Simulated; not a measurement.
**Li2S (Fm-3m): the host for defect calculations**

Before any defect goes in: Li2S (Fm-3m) at rest, and how it screens a charge.

Main program and level: unnamed code; plane-wave PAW DFT, r2SCAN; relaxation of the host's cell and atoms, in the first sound run; inputs show where later runs differ.

**1. Set-up**

Symmetry: Fm-3m, No. 225, cubic system. The conventional cell has a = 5.670 Å, b = 5.670 Å, c = 5.670 Å, α = 90.00°, β = 90.00°, γ = 90.00°. Nearest to Li lie 4 S at 2.46 Å. Nearest to S lie 8 Li at 2.46 Å. Farther neighbours and most contacts between anions are not listed.

**2. Host cell relaxation**

Cell and atoms are relaxed together, until forces and stress fall under their thresholds.

File cell/input.yaml:

```yaml
crystal:
  lattice:
    - [0.0, 2.8351678, 2.8351678]
    - [2.8351678, 0.0, 2.8351678]
    - [2.8351678, 2.8351678, 0.0]
  atoms:
    - { symbol: Li, position: [0.75, 0.75, 0.75] }
    - { symbol: Li, position: [0.25, 0.25, 0.25] }
    - { symbol: S, position: [0.0, 0.0, 0.0] }
basis:
  ecutwfc: 500
  xc_grid: 2
hamiltonian:
  xc: r2scan
kpoints:
  mp_grid: { grid: [8, 8, 8] }
scf:
  occupations: { method: fixed }
  max_iter: 100
relax:
  f_tol: 0.005
  max_steps: 60
  cell: {}
output:
  forces: true
  stress: true
checkpoint:
  write: "../cell.run"
  compress: false
  write_wavefunctions: false
  write_every: 100000
```

On the command line:

```sh
$ dft run input.yaml --threads 32 --pin off --max-ram 84787MiB --backend cpu --events-out ev --progress --plain --runs-dir out
```

Numbers of over 12 decimals in the logs are rounded to 6 here.

What it wrote:

```text
[... repeated set-up lines and file paths are left out, and long positions are rounded to six places ...]
Engine: dft, aarch64-unknown-linux-gnu
Pseudopotentials: kind: paw
Pseudopotential: Li, paw, valence charge 3, recommended cutoff 500 eV (meta_gga), Li.paw
Pseudopotential: S, paw, valence charge 6, recommended cutoff 500 eV (meta_gga), S.paw
Functional definition: r2SCAN
  parameter k0 = 0.174
  parameter k1 = 0.065
  parameter a1 = 4.9479
  exchange = r2scan_x(k0 = k0, k1 = k1, a1 = a1)
  correlation = r2scan_c
Crystal: 3 atoms, lattice volume = 45.579 Å³
Basis set: ecut = 500 eV, 1139 PW (Γ), exchange–correlation on 60×60×60 points (8 copies of the dense FFT grid, shifted against one another)
Bands: 10, of which v1, the nominal top of the filled ones, is band 6 counted from 1 (5 counted from 0)
Symmetry: 48 space group operations
Space group: Fm-3m (ITA 225), of the structure as read, at distance tolerance 3.6e-5 Å
k-points: 29 of 512
Non-local potential: Li, projectors of the file, l = 0: 3, l = 1: 2, l = 2: 1
Non-local potential: S, projectors of the file, l = 0: 2, l = 1: 2, l = 2: 2
PAW form: soft (Blöchl's): semilocal exchange-correlation on the pseudo side does not see the compensation charge
PAW frozen core: S, regenerated for the run's functional (the file was generated under x = pbe(κ = 0.804, μ = 0.219515), c = pbe(β = 0.066725))
PAW one-centre angular grid: Li, 302 points (default); XC on 327 of its mesh's 2665 points in the sphere
PAW one-centre angular grid: S, 302 points (default); XC on 160 Gauss nodes
Initial density: superposition of atomic densities (neutral atoms: chi_scale 0, normalization atom), corrected by the library's trained network
Initial wavefunctions: pseudopotential atomic-orbital guess
Functional: x = r2scan, c = r2scan; τ floored in thin density (d = 2e-4 eV/Å³)
SCF iter   1: F=—  HF=-1320.549078 eV  |Δ(HF+E_count)|=         —  Δρ=3.62e-3  dr2=2.92e-3  dr2_τ=7.14e-3  Hψ=1750
preconditioner: auto → none  [insulator: Δε(μ)=3.839 eV  Ē_g=11.821 eV  n_scr=8 (ndim 8)  ℏωp=15.6 eV  f_vac=0.001  ε∞_Penn≈2.7]
SCF iter   2: F=—  HF=-1320.614793 eV  |Δ(HF+E_count)|=   6.57e-2  Δρ=2.03e-3  dr2=1.17e-3  dr2_τ=2.78e-5  Hψ=819
SCF iter   3: F=—  HF=-1320.615177 eV  |Δ(HF+E_count)|=   3.85e-4  Δρ=2.72e-4  dr2=4.61e-5  dr2_τ=4.72e-6  Hψ=457
SCF iter   4: F=—  HF=-1320.615215 eV  |Δ(HF+E_count)|=   3.79e-5  Δρ=8.65e-5  dr2=2.11e-6  dr2_τ=1.71e-7  Hψ=456
SCF iter   5: F=—  HF=-1320.615218 eV  |Δ(HF+E_count)|=   3.39e-6  Δρ=3.82e-5  dr2=5.74e-7  dr2_τ=4.08e-8  Hψ=475
SCF iter   6: F=-1320.615219 eV  HF=-1320.615219 eV  |Δ(HF+E_count)|=   5.57e-7  Δρ=9.89e-6  dr2=5.50e-8  dr2_τ=2.34e-9  Hψ=1132
SCF 1 converged in 6 iterations: F = -1320.615219 eV  dr2 = 5.50e-8
  greatest PAW one-centre occupation: 0.999 electrons in one spin orbital (limit 2), on the Li atom at site 1 (counted from 0), in its partial waves of l = 0
relax step   1: F+E_penalty+E_count = -1320.61521895 eV  Δ(F+E_penalty+E_count) = +0.000e0 eV  max|allowed force component| = 1.426e-17 eV/Å  Δτ_max = 0.0000 Å  P = +0.464 GPa  Ω = 45.579 Å³  (6 SCF iters, dr2 threshold 1.00e-7 eV, accepted)
[... the SCF cycles and remarks between the steps are left out from here to the last step ...]
relax step   2: F+E_penalty+E_count = -1320.61580320 eV  Δ(F+E_penalty+E_count) = -5.842e-4 eV  max|allowed force component| = 3.739e-17 eV/Å  Δτ_max = 0.0000 Å  P = +0.166 GPa  Ω = 45.891 Å³  energy of the carried Pulay correction = -2.786e-5 eV  (3 SCF iters, dr2 threshold 3.00e-7 eV, accepted)
relax step   3: F+E_penalty+E_count = -1320.61588008 eV  Δ(F+E_penalty+E_count) = -7.689e-5 eV  max|allowed force component| = 7.556e-17 eV/Å  Δτ_max = 0.0000 Å  P = +0.002 GPa  Ω = 46.068 Å³  energy of the carried Pulay correction = -4.350e-5 eV  (3 SCF iters, dr2 threshold 6.92e-8 eV, accepted)
Initial wavefunctions: pseudopotential atomic-orbital guess (no wavefunctions were taken with the density)
iter 1 solved again at ethr=6.97e-7 eV; its pass at ethr=3.10e-3 eV (dr2=8.36e-5 eV) is discarded
SCF iter   1: F=—  HF=-1320.615871 eV  |Δ(HF+E_count)|=         —  Δρ=1.04e-4  dr2=9.85e-8  dr2_τ=1.41e-8  Hψ=2447
eigensolver tolerance schedule: the retry pair's looser diagonalisation over-reported the residual by 847.61 of it (diagonalisation noise at 0.24 of the residual, at the tolerance the schedule requests for it); [...]
SCF iter   2: F=—  HF=-1320.615914 eV  |Δ(HF+E_count)|=   4.31e-5  Δρ=5.23e-5  dr2=2.80e-8  dr2_τ=3.71e-7  Hψ=498
SCF iter   3: F=—  HF=-1320.615922 eV  |Δ(HF+E_count)|=   8.67e-6  Δρ=9.42e-6  dr2=6.79e-9  dr2_τ=1.16e-8  Hψ=511
SCF iter   4: F=—  HF=-1320.615923 eV  |Δ(HF+E_count)|=   3.78e-7  Δρ=1.50e-6  dr2=4.11e-10  dr2_τ=2.05e-10  Hψ=406
SCF iter   5: F=-1320.615923 eV  HF=-1320.615923 eV  |Δ(HF+E_count)|=   6.09e-9  Δρ=1.60e-7  dr2=1.02e-11  dr2_τ=1.15e-12  Hψ=1262
SCF 4 converged in 5 iterations: F = -1320.615923 eV  dr2 = 1.02e-11
relax step   4: F+E_penalty+E_count = -1320.61592270 eV  Δ(F+E_penalty+E_count) = -4.261e-5 eV  max|allowed force component| = 4.780e-17 eV/Å  Δτ_max = 0.0000 Å  P = +0.002 GPa  Ω = 46.068 Å³  stress off target by 2.34e-3 GPa  SCF on the basis re-selected at this cell (its energy is not comparable with the rows above)  (5 SCF iters)
basis re-selected at this cell: Δ(F+E_penalty+E_count) = -4.261e-5 eV, ΔP = +0.000 GPa vs the last step (what re-selecting the basis moved, of the pressure what is left beyond the Pulay correction that the steps carried, after the strain that the cell walked [...]
SCF converged after 5 iterations
Free energy (F): -1320.615923 eV
Harris-Foulkes:  -1320.615923 eV  (|F-HF|=3.16e-11)
Internal energy: -1320.615923 eV  (E = F + TS)
E sigma→0 (E₀):  -1320.615923 eV
Fermi energy:    2.095497 eV
--- Per-component energies (eV) ---
  E_band       = -187.056720
  E_kinetic    = 152.809881
  E_local      = -368.266490  (includes V_loc(G=0)·N_el)
  E_nonlocal   = -38.376020
  E_hartree    = 112.153938
  E_xc         = -114.435346
  E_vxc        = -126.819504  (∫ρ·V_xc dr)
  E_paw        = -653.272972  (= ΣΔE_a)
  E_vpaw       = -37.083539  (= ΣTr[D̂ρ^β])
  E_aug_tail   = -0.000206  (compensation charges beyond the density's cutoff)
  E_vtau       = 6.371304  (kinetic-family band-sum trace: ∫τ·v_τ [+ j·A + Jᵃ·Aᵃ] dr)
  E_ewald      = -411.118940
  E_core_change = -0.109767  (= ΣΔE_core)
  E_smearing   = -0.000000  (= −TS)
  E_closure    = 0.000000  (closes the sum)
  Σ components = -1320.615923   (vs F -1320.615923, Δ=0.00e0)
--- Forces (eV/Å), atoms counted from 1 ---
  atom   1  Li     0.00000000     0.00000000     0.00000000
  atom   2  Li    -0.00000000     0.00000000     0.00000000
  atom   3  S     -0.00000000     0.00000000     0.00000000
  max |Σ_I F_I| component: 9.25e-18 eV/Å
--- Stress (GPa, compression-positive) ---
        0.002343      -0.000000      -0.000000
       -0.000000       0.002343      -0.000000
       -0.000000      -0.000000       0.002343
  P = ⅓ Tr σ = 0.0023 GPa (0.023 kbar)
--- Relaxed structure (3 steps of the walk, 3 accepted, 1 SCFs on fresh bases) ---
  F+E_penalty+E_count = -1320.61592270 eV   max|allowed force component| = 4.780e-17 eV/Å   (the final SCF, on the basis selected at the relaxed cell)
  cell:  # Å, volume = 46.0682 Å³
    - [0, 2.845271, 2.845271]
    - [2.845271, 0, 2.845271]
    - [2.845271, 2.845271, 0]
  atoms:
    - { symbol: Li, position: [0.750000, 0.750000, 0.750000] }
    - { symbol: Li, position: [0.250000, 0.250000, 0.250000] }
    - { symbol: S, position: [0, 0, 0] }
```

The job ended after 0.81 s (32 threads of Arm Neoverse V2, shared host; peak memory 0.21 GiB; 13 s of CPU time).

Step by step:

```
step  energy less that of the first step (eV)  largest force component (eV/Å)  pressure (GPa)  volume (Å³)
   1                                   0.0000                          0.0000            0.46        45.58
   2                                  -0.0006                          0.0000            0.17        45.89
   3                                  -0.0007                          0.0000            0.00        46.07
  4*                                  -0.0007                          0.0000            0.00        46.07
```

Relaxation steps marked * repeat the geometry before them on a plane-wave basis chosen anew for their cell, so energy and pressure can jump there.

The run keeps the 48 symmetry operations that it works with, so distortions that break them were not tested.

```csv
"conventional cell, symmetrised",before,after,change
a (Å),5.670,5.691,+0.4 %
b (Å),5.670,5.691,+0.4 %
c (Å),5.670,5.691,+0.4 %
volume (Å³/atom),15.19,15.36,+1.1 %
```

Final coordinates:

```xyz
3
Lattice="0.0000 2.8453 2.8453 2.8453 0.0000 2.8453 2.8453 2.8453 0.0000" Properties=species:S:1:pos:R:3 pbc="T T T"
Li    4.2679    4.2679    4.2679
Li    1.4226    1.4226    1.4226
S     0.0000    0.0000    0.0000
```

This step gave:

| Quantity | Value |
| --- | --- |
| pressure | 0.002343 GPa |

The relaxation ends with a pressure of 0.00 GPa.

**3. Dielectric tensors of the host**

The response to a uniform electric field gives the electronic dielectric tensor.

This step: plane-wave PAW DFPT, PBEsol; dielectric tensors, Born charges and zone-centre modes of the host.

File eps/input.yaml:

```yaml
crystal:
  lattice:
    - [0.0, 2.8452712033, 2.8452712033]
    - [2.8452712033, 0.0, 2.8452712033]
    - [2.8452712033, 2.8452712033, 0.0]
  atoms:
    - { symbol: Li, position: [0.75, 0.75, 0.75] }
    - { symbol: Li, position: [0.25, 0.25, 0.25] }
    - { symbol: S, position: [0.0, 0.0, 0.0] }
basis:
  ecutwfc: 420
hamiltonian:
  xc: pbesol
kpoints:
  mp_grid: { grid: [7, 7, 7] }
scf:
  occupations: { method: fixed }
  max_iter: 100
phonons:
  method: dfpt
  dielectric: true
  rigid_motions: translations
```

What it wrote:

```text
[...]
Crystal: 3 atoms, lattice volume = 46.068 Å³
Basis set: ecut = 420 eV, 893 PW (Γ), exchange–correlation on 54×54×54 points (8 copies of the dense FFT grid, shifted against one another)
Bands: 10, of which v1, the nominal top of the filled ones, is band 6 counted from 1 (5 counted from 0)
[... 1 set-up line as in the run before ...]
k-points: 64 of 343 (irreducible under 4 space group operations, time reversal used)
[...]
SCF iter   1: F=—  HF=-1294.962936 eV  |Δ(HF+E_count)|=         —  Δρ=3.06e-3  dr2=6.27e-3  Hψ=3755
[...]
SCF iter   7: F=-1294.959234 eV  HF=-1294.959234 eV  |Δ(HF+E_count)|=  5.43e-11  Δρ=7.27e-8  dr2=4.09e-12  Hψ=3338
SCF 1 converged in 7 iterations: F = -1294.959234 eV  dr2 = 4.09e-12
[...]
NSCF: frozen V_eff on 6 k-points
DFPT response loops at Γ: preconditioner auto → none (the input reference at scf.mixing.eps_inf says where Resta's filter doesn't serve); β = 0.50; Broyden in place of MSR1
── the response to a field inside a basis, on 8×8×8 k-points: an SCF that follows is theirs, and a resumed run solves both again ──
Bands: 7, of which v1, the nominal top of the filled ones, is band 6 counted from 1 (5 counted from 0)
k-points: 60 of 512 (irreducible under 12 space group operations)
[...]
Eigensolver: Dense (60 Hₖ)
SCF iter   1: F=—  HF=-1294.958309 eV  |Δ(HF+E_count)|=         —  Δρ=5.73e-5  dr2=2.21e-7
SCF iter   2: F=-1294.958310 eV  HF=-1294.958310 eV  |Δ(HF+E_count)|=   5.67e-7  Δρ=2.93e-5  dr2=5.40e-8
SCF 1 converged in 2 iterations: F = -1294.958310 eV  dr2 = 5.40e-8
[...]
SCF converged after 7 iterations
Free energy (F): -1294.959234 eV
[...]
Internal energy: -1294.959234 eV  (E = F + TS)
E sigma→0 (E₀):  -1294.959234 eV
Fermi energy:    2.310340 eV
[...]
--- Band table (eV; the first three rows and the last of 64) ---
[...]
[... further k-points left out ...]
--- Phonons (Γ-DFPT): 2 representative perturbations + reference, on 64 of 343 k-points (Σ response iterations 7) ---
  k mesh reduced under 4 symmetry operations, with k and −k counted as one. Each operation leaves every solved perturbation unchanged. A smaller set is not considered because the run solves the response to a homogeneous field
  ASR residual: 8.392e-5 → 0.000e0 eV/Å²; symmetrization residual: 2.329e-7 eV/Å²
  ASR residual per site (eV/Å²): 1.65e-5 1.65e-5 8.39e-5
  Γ frequencies (cm⁻¹): 0.00 0.00 0.00 323.55 323.55 323.55 375.68 375.68 375.68
  ε∞ (high-frequency dielectric tensor):
        3.947427    -0.000000     0.000000
       -0.000000     3.947427    -0.000000
        0.000000    -0.000000     3.947427
  ε⁰ (static dielectric tensor: ions relaxed, cell fixed):
        7.676026     0.000000    -0.000000
        0.000000     7.676026    -0.000000
       -0.000000    -0.000000     7.676026
  ε⁰ − ε∞ (ionic part):
        3.728600     0.000000    -0.000000
        0.000000     3.728600    -0.000000
       -0.000000    -0.000000     3.728600
  softest optical mode at Γ: 323.55 cm⁻¹; the repairs (sum rule, projections) moved no ω² at Γ by more than (0.89 cm⁻¹)²
  Born effective charges Z* (e; rows j = field, columns β = displacement):
    site 0:
         0.94070   -0.00000    0.00000
         0.00000    0.94070   -0.00000
        -0.00000    0.00000    0.94070
    site 1:
         0.94070   -0.00000   -0.00000
         0.00000    0.94070    0.00000
        -0.00000   -0.00000    0.94070
    site 2:
        -1.88140    0.00000    0.00000
        -0.00000   -1.88140    0.00000
         0.00000    0.00000   -1.88140
  Z* charge neutrality: 5.460e-4 e pre-enforcement
  solved inside a basis spanned on kpoints, on 8×8×8 k-points, its susceptibility summed on 12×12×12: ε∞ is read to err by 9.5e-3, Z* by 6.7e-3 e (field_mesh: kpoints solves on kpoints); Z* is corrected for what the basis lacks
  optical modes at Γ without the LO–TO term, one row a degenerate level:
      ω (cm⁻¹)  modes    IR ((D/Å)²/amu)
        323.55      3            25.2921
        375.68      3             0.0000
  optical modes at Γ + LO–TO along q̂ = [1.0000, 0.0000, 0.0000]:
      ω (cm⁻¹)  modes    IR ((D/Å)²/amu)
        323.55      2            16.8614
        375.68      3             0.0000
        451.18      1             8.4307
  optical modes at Γ + LO–TO along q̂ = [0.0000, 1.0000, 0.0000]:
      ω (cm⁻¹)  modes    IR ((D/Å)²/amu)
        323.55      2            16.8614
        375.68      3             0.0000
        451.18      1             8.4307
  optical modes at Γ + LO–TO along q̂ = [0.0000, 0.0000, 1.0000]:
      ω (cm⁻¹)  modes    IR ((D/Å)²/amu)
        323.55      2            16.8614
        375.68      3             0.0000
        451.18      1             8.4307
```

Wall time 2.8 s (32 threads); peak memory 0.19 GiB; 47 s of CPU time.

The column dr2 measures how far the density is from self-consistency, as an energy; F and HF (Harris–Foulkes) agree once it is small.

Electronic dielectric tensor:

```
3.95 0.00 0.00
0.00 3.95 0.00
0.00 0.00 3.95
```

Static dielectric tensor:

```
7.68 0.00 0.00
0.00 7.68 0.00
0.00 0.00 7.68
```

The electronic dielectric tensor is isotropic, 3.95. The static dielectric tensor is isotropic, 7.68.

**4. Summary of results**

```
primitive cell vectors, lengths                : 4.024, 4.024, 4.024 Å
electronic dielectric constant                 : 3.95
static dielectric constant                     : 7.68
gap on the k-mesh of the response run (PBEsol) : 3.37 eV
```

What this shows: The cell grew by 1.1 % in volume. The k-mesh can miss the band edges, so this gap is an upper bound at this level. All at zero temperature.

[Logs are printed without paths, hosts, clocks, repeated set-up lines and the standing remarks that a program may print on its own settings, such as how far it seeks lower states.]

[Hosts, paths, dates, database ids (printed as entryN), source tags and the programs' standing remarks are cut or masked in the printed files.]

[Runs of the host that timed out are not shown.]

[For some hosts the program warned that the k-mesh of the response run may be too coarse for force constants and the static dielectric constant; such warnings are not always shown.]
